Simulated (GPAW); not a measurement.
# A GW run on CsCu2I3 (Cmcm) in GPAW, with inputs changed

Aim: change inputs of a GW run on CsCu2I3 (Cmcm) and see what moves.

Program: GPAW 26.7.0. Level of theory: LDA and many-body steps on it, plane waves. Results are calculated unless marked as measured.

## 1. Starting point

It takes space group Cmcm (No. 63, orthorhombic). Conventional cell: a = 10.548 Å, b = 13.172 Å, c = 6.097 Å, α = 90.00°, β = 90.00°, γ = 90.00°. Nearest to Cs lie 10 I at 3.88 to 4.47 Å. Nearest to Cu lie 4 I at 2.60 to 2.70 Å. Nearest to I lie 4 Cu at 2.70 Å and 2 Cs at 4.09 Å. Nearest to I lie 2 Cu at 2.60 Å and 4 Cs at 3.88 to 4.47 Å. Farther neighbours and most contacts between anions are not listed.

Structure file:

```cif
data_structure
_symmetry_space_group_name_H-M 'P 1'
_symmetry_Int_Tables_number 1
_cell_length_a 8.4376
_cell_length_b 8.4376
_cell_length_c 6.0972
_cell_angle_alpha 90.000
_cell_angle_beta 90.000
_cell_angle_gamma 102.628
_cell_volume 423.58
loop_
_atom_site_label
_atom_site_type_symbol
_atom_site_fract_x
_atom_site_fract_y
_atom_site_fract_z
_atom_site_occupancy
Cs1 Cs 0.32780 0.67220 0.25000 1
Cs2 Cs 0.67220 0.32780 0.75000 1
Cu3 Cu 0.85100 0.85100 0.00000 1
Cu4 Cu 0.14900 0.14900 0.50000 1
Cu5 Cu 0.14900 0.14900 0.00000 1
Cu6 Cu 0.85100 0.85100 0.50000 1
I7 I 0.87960 0.12040 0.25000 1
I8 I 0.12040 0.87960 0.75000 1
I9 I 0.83600 0.59800 0.25000 1
I10 I 0.16400 0.40200 0.75000 1
I11 I 0.59800 0.83600 0.75000 1
I12 I 0.40200 0.16400 0.25000 1
```

The cell and positions come from the Crystallography Open Database and are kept as given unless a step says otherwise. Spin-orbit coupling is left out unless a step names it.

## 2. Base

This step: GPAW 26.7.0; G0W0 on LDA, plane waves, PAW.

G0W0 replaces the xc potential by the self-energy, built once from these orbitals. Only a window of levels is corrected, while the sums run over the empty bands that the input names.

run.py reads:

```python
import json
import numpy as np
from gpaw.mpi import world
from gpaw.response.g0w0 import G0W0

gw = G0W0('full.gpw',
    filename='gw',
    kpts=[0],
    bands=(50, 54),
    ecut=50,
    nbands=340,
    integrate_gamma='WS',
    mpa={'npoles': 4, 'wrange': [0, 40], 'varpi': 20.0, 'eta0': 0.01, 'eta_rest': 1.0, 'alpha': 1})
gw.calculate()
res = {mode: {k: v for k, v in r.items() if k != 'sigma_eskwn'}
       for mode, r in gw.all_results.items()}

if world.rank == 0:
    with open('result.json', 'w') as f:
        json.dump(res, f, default=lambda x: x.tolist())
```

Command:

```console
$ mpirun -n 4 gpaw python run.py
```

Numbers of over 12 decimals in the logs are rounded to 6 here.

Output:

```text
Using integrator: PointIntegrator
FrequencyGridDescriptor(from 0.000+0.010j to 40.000+20.000j eV, 8 points)
Nonperiodic BCs:  [False False False]
Using integrator: PointIntegrator
FrequencyGridDescriptor(from 0.000+0.010j to 40.000+20.000j eV, 8 points)
Nonperiodic BCs:  [False False False]
  ___  _ _ _
 |   || | | |
 | | || | | |
 |__ ||_____|
 |___|

BZ k-points: Symmetries present (total): 4

  [... matrices ...]
8 k-points: 2 x 2 x 2 Monkhorst-Pack grid + [1/4,1/4,1/4]
6 k-points in the irreducible part of the Brillouin zone
       k-points in crystal coordinates                weights
   0:     0.00000000    0.00000000    0.00000000          1/8
   1:     0.00000000    0.00000000    0.50000000          1/8
   2:     0.50000000    0.00000000    0.00000000          2/8
   3:     0.50000000    0.00000000    0.50000000          2/8
   4:     0.50000000    0.50000000    0.00000000          1/8
   5:     0.50000000    0.50000000    0.50000000          1/8

Distributing spins, k-points and bands (1 x 1 x 4) over 4 processes
Number of blocks: 1

Quasi particle states:
k-points (IBZ indices): [0]
Band range: (50, 54)
  [... matrices ...]
Computational parameters:
Plane wave cut-off: 50 eV
Number of bands: 340
Coulomb cutoff: None
Broadening: 0.1 eV

fxc modes: GW
Kernel: RPA
Using multipole approximation:
  Number of poles: 4
  Energy range: Re(E[-1]) = 1.470 Hartree
  Imaginary range: Im(E[-1]) = 0.735 Hartree
  Imaginary shift: Im(E[1]) = 0.037 Hartree
  Imaginary Origin shift: Im(E[0])= 0.000 Hartree
Summing all q:

Calculating screened Coulomb potential
No Coulomb truncation
FrequencyGridDescriptor(from 0.000+0.010j to 40.000+20.000j eV, 8 points)
Removing empty qpoint cache files...

Calculating chi0 body with:
    Ground state adapter containing:
    Number of spins: 1
    Number of kpoints: 8
    Number of irreducible kpoints: 6
    Number of completely occupied states: 52
    Number of partially occupied states: 52
    Occupied states memory: 63.984375 M / cpu

    Linear response parametrization:
    q_c: [0.0, 0.0, 0.0]
    Number of frequency points: 8
    Planewave cutoff: 50.0
    Number of bands: 340
    Number of planewaves: 331
    Broadening (eta): 1e-06
    comm.size: 4
    kncomm.size: 4
    blockcomm.size: 1

    Memory estimate of potentially large arrays:
        chi0_wGG: 13.374146 M / cpu
Integrating chi0 body.

Symmetries of q_c:
    Direct symmetries (Uq -> q): 4
    Indirect symmetries (TUq -> q): 0
In total 4 allowed symmetries.

  [... matrices ...]
6 groups of equivalent kpoints. 25.0% reduction.

Integral kind: response function
Integrating chi0 head and wings.

Symmetries of q_c:
    Direct symmetries (Uq -> q): 4
    Indirect symmetries (TUq -> q): 0
In total 4 allowed symmetries.

  [... matrices ...]
6 groups of equivalent kpoints. 25.0% reduction.

Integral kind: response function wings

Calculating chi0 body with:
    Ground state adapter containing:
    Number of spins: 1
    Number of kpoints: 8
    Number of irreducible kpoints: 6
    Number of completely occupied states: 52
    Number of partially occupied states: 52
    Occupied states memory: 63.984375 M / cpu

    Linear response parametrization:
[... the further q-points ...]

Results:
f:      Occupation numbers
eps:     KS-eigenvalues [eV]
vxc:     KS vxc [eV]
exx:     Exact exchange [eV]
sigma:   Self-energies [eV]
dsigma:  Self-energy derivatives
Z:       Renormalization factors
qp:      QP-energies [eV]

k-point 0 (0): (0.000, 0.000, 0.000)                GW
band       f     eps     vxc     exx   sigma  dsigma       Z      qp
                                                                   GW
  50   1.000   3.309 -28.478 -34.284   4.750  -0.371   0.729   2.539
  51   1.000   3.499 -28.156 -33.668   4.543  -0.362   0.734   2.788
  52   0.000   5.281 -11.456  -6.964  -3.105  -0.230   0.813   6.408
  53   0.000   6.399 -11.703  -7.986  -2.779  -0.239   0.807   7.156
```

Wall time 4.3 min (4 MPI ranks of Intel Xeon 6975P-C (Granite Rapids), shared host); peak memory 4.7 GiB; 17 min of CPU time.

Numbers from this step:

* G0W0 gap on the points computed: 3.620 eV
* least direct G0W0 gap on the computed points: 3.620 eV
* Z at the valence top: 0.7345
* Z at the conduction bottom: 0.8129
* starting gap on the mesh: 1.781 eV
* k of the valence top: 0, 0, 0
* k of the conduction bottom: 0, 0, 0

The gap on the mesh goes from 1.78 eV to 3.62 eV, a correction of +1.84 eV.

## 3. Number of poles

Changes to run.py since step 2:

```diff
@@ -12,3 +12,3 @@
     integrate_gamma='WS',
-    mpa={'npoles': 4, 'wrange': [0, 40], 'varpi': 20.0, 'eta0': 0.01, 'eta_rest': 1.0, 'alpha': 1})
+    mpa={'npoles': 6, 'wrange': [0, 30], 'varpi': 20.0, 'eta0': 0.01, 'eta_rest': 1.0, 'alpha': 1})
 gw.calculate()
```

Command:

```console
$ mpirun -n 4 gpaw python run.py
```

Output:

```text
Using integrator: PointIntegrator
FrequencyGridDescriptor(from 0.000+0.010j to 30.000+20.000j eV, 12 points)
Nonperiodic BCs:  [False False False]
Using integrator: PointIntegrator
FrequencyGridDescriptor(from 0.000+0.010j to 30.000+20.000j eV, 12 points)
Nonperiodic BCs:  [False False False]
  ___  _ _ _
 |   || | | |
 | | || | | |
 |__ ||_____|
 |___|

BZ k-points: Symmetries present (total): 4

  [... matrices ...]
8 k-points: 2 x 2 x 2 Monkhorst-Pack grid + [1/4,1/4,1/4]
6 k-points in the irreducible part of the Brillouin zone
       k-points in crystal coordinates                weights
   0:     0.00000000    0.00000000    0.00000000          1/8
   1:     0.00000000    0.00000000    0.50000000          1/8
   2:     0.50000000    0.00000000    0.00000000          2/8
   3:     0.50000000    0.00000000    0.50000000          2/8
   4:     0.50000000    0.50000000    0.00000000          1/8
   5:     0.50000000    0.50000000    0.50000000          1/8

Distributing spins, k-points and bands (1 x 1 x 4) over 4 processes
Number of blocks: 1

Quasi particle states:
k-points (IBZ indices): [0]
Band range: (50, 54)
  [... matrices ...]
Computational parameters:
Plane wave cut-off: 50 eV
Number of bands: 340
Coulomb cutoff: None
Broadening: 0.1 eV

fxc modes: GW
Kernel: RPA
Using multipole approximation:
  Number of poles: 6
  Energy range: Re(E[-1]) = 1.102 Hartree
  Imaginary range: Im(E[-1]) = 0.735 Hartree
  Imaginary shift: Im(E[1]) = 0.037 Hartree
  Imaginary Origin shift: Im(E[0])= 0.000 Hartree
Summing all q:

Calculating screened Coulomb potential
No Coulomb truncation
FrequencyGridDescriptor(from 0.000+0.010j to 30.000+20.000j eV, 12 points)
Removing empty qpoint cache files...

Calculating chi0 body with:
    Ground state adapter containing:
    Number of spins: 1
    Number of kpoints: 8
    Number of irreducible kpoints: 6
    Number of completely occupied states: 52
    Number of partially occupied states: 52
    Occupied states memory: 63.984375 M / cpu

    Linear response parametrization:
    q_c: [0.0, 0.0, 0.0]
    Number of frequency points: 12
    Planewave cutoff: 50.0
    Number of bands: 340
    Number of planewaves: 331
    Broadening (eta): 1e-06
    comm.size: 4
    kncomm.size: 4
    blockcomm.size: 1

    Memory estimate of potentially large arrays:
        chi0_wGG: 20.061218 M / cpu
Integrating chi0 body.

Symmetries of q_c:
    Direct symmetries (Uq -> q): 4
    Indirect symmetries (TUq -> q): 0
In total 4 allowed symmetries.

  [... matrices ...]
6 groups of equivalent kpoints. 25.0% reduction.

Integral kind: response function
Integrating chi0 head and wings.

Symmetries of q_c:
    Direct symmetries (Uq -> q): 4
    Indirect symmetries (TUq -> q): 0
In total 4 allowed symmetries.

  [... matrices ...]
6 groups of equivalent kpoints. 25.0% reduction.

Integral kind: response function wings

Calculating chi0 body with:
    Ground state adapter containing:
    Number of spins: 1
    Number of kpoints: 8
    Number of irreducible kpoints: 6
    Number of completely occupied states: 52
    Number of partially occupied states: 52
    Occupied states memory: 63.984375 M / cpu

    Linear response parametrization:
[... the further q-points ...]

Results:
f:      Occupation numbers
eps:     KS-eigenvalues [eV]
vxc:     KS vxc [eV]
exx:     Exact exchange [eV]
sigma:   Self-energies [eV]
dsigma:  Self-energy derivatives
Z:       Renormalization factors
qp:      QP-energies [eV]

k-point 0 (0): (0.000, 0.000, 0.000)                GW
band       f     eps     vxc     exx   sigma  dsigma       Z      qp
                                                                   GW
  50   1.000   3.309 -28.478 -34.284   4.747  -0.383   0.723   2.543
  51   1.000   3.499 -28.156 -33.668   4.540  -0.372   0.729   2.790
  52   0.000   5.281 -11.456  -6.964  -3.106  -0.238   0.808   6.399
  53   0.000   6.399 -11.703  -7.986  -2.779  -0.248   0.801   7.150
```

Elapsed: 5 min, on 4 MPI ranks; peak memory 4.7 GiB; 20 min of CPU time.

This step gave:

```
G0W0 gap on the points computed              : 3.609 eV
least direct G0W0 gap on the computed points : 3.609 eV
Z at the valence top                         : 0.7288
Z at the conduction bottom                   : 0.8076
starting gap on the mesh                     : 1.781 eV
k of the valence top                         : 0, 0, 0
k of the conduction bottom                   : 0, 0, 0
```

Against G0W0 in GPAW (2×2×2 mesh, 340 bands, screening to 50 eV, multipole), the gap moves by −0.011 eV.

## 4. Side by side

Times are wall times on 4 MPI ranks of Intel Xeon 6975P-C (Granite Rapids), shared host, good to a factor of about two.

| run | mesh | bands | screening cutoff (eV) | DFT gap (eV) | gap on the mesh (eV) | direct (eV) | time |
| --- | --- | --- | --- | --- | --- | --- | --- |
| base | 2×2×2 | 340 | 50 | 1.781 | 3.620 | 3.620 | 4.3 min |
| number of poles | 2×2×2 | 340 | 50 | 1.781 | 3.609 | 3.609 | 5 min |

## 5. Outcome

```json
{
  "base": "3.620 eV",
  "number of poles": "3.609 eV",
  "known limits": "not at the basis limit; d shell near the gap, gap tends to lie low; no spin-orbit coupling; coarse k mesh"
}
```

**Reading.** Number of poles: −0.011 eV against base. Bands and cutoff are finite, so the gap is not at the basis limit. The miss can reach some tenths of an eV and take either sign; the mesh is an error of its own. These stock PAW sets were not made for GW; the filled d or f shell of I lies in the frozen core, which bears on start and correction. In the G0W0 runs levels were corrected at 1 k point alone, so a gap called «on the mesh» is the least over those, and an edge elsewhere would be missed. The 2×2×2 mesh is coarse for this cell, which bears on the long-range parts of exchange and screening. A d shell, filled or nearly so, lies near the gap. One-shot GW converges very slowly in bands there, not always from below, and on a semilocal start the gap tends to come out low; starts rich in exact exchange can overshoot instead. The many-body steps are scalar-relativistic: spin-orbit coupling is not in them.

[Paths, hosts, dates, memory and timing lines, banners, echoed tables and standing remarks are left out of the program output.]

[Logs are printed without paths, hosts, clocks, repeated set-up lines and the standing remarks that a program may print on its own settings, such as how far it seeks lower states.]

[Runs of the session that timed out or met a known fault of the program may be left out.]

[Hosts, paths, dates, database ids (printed as entryN), source tags and the programs' standing remarks are cut or masked in the printed files.]
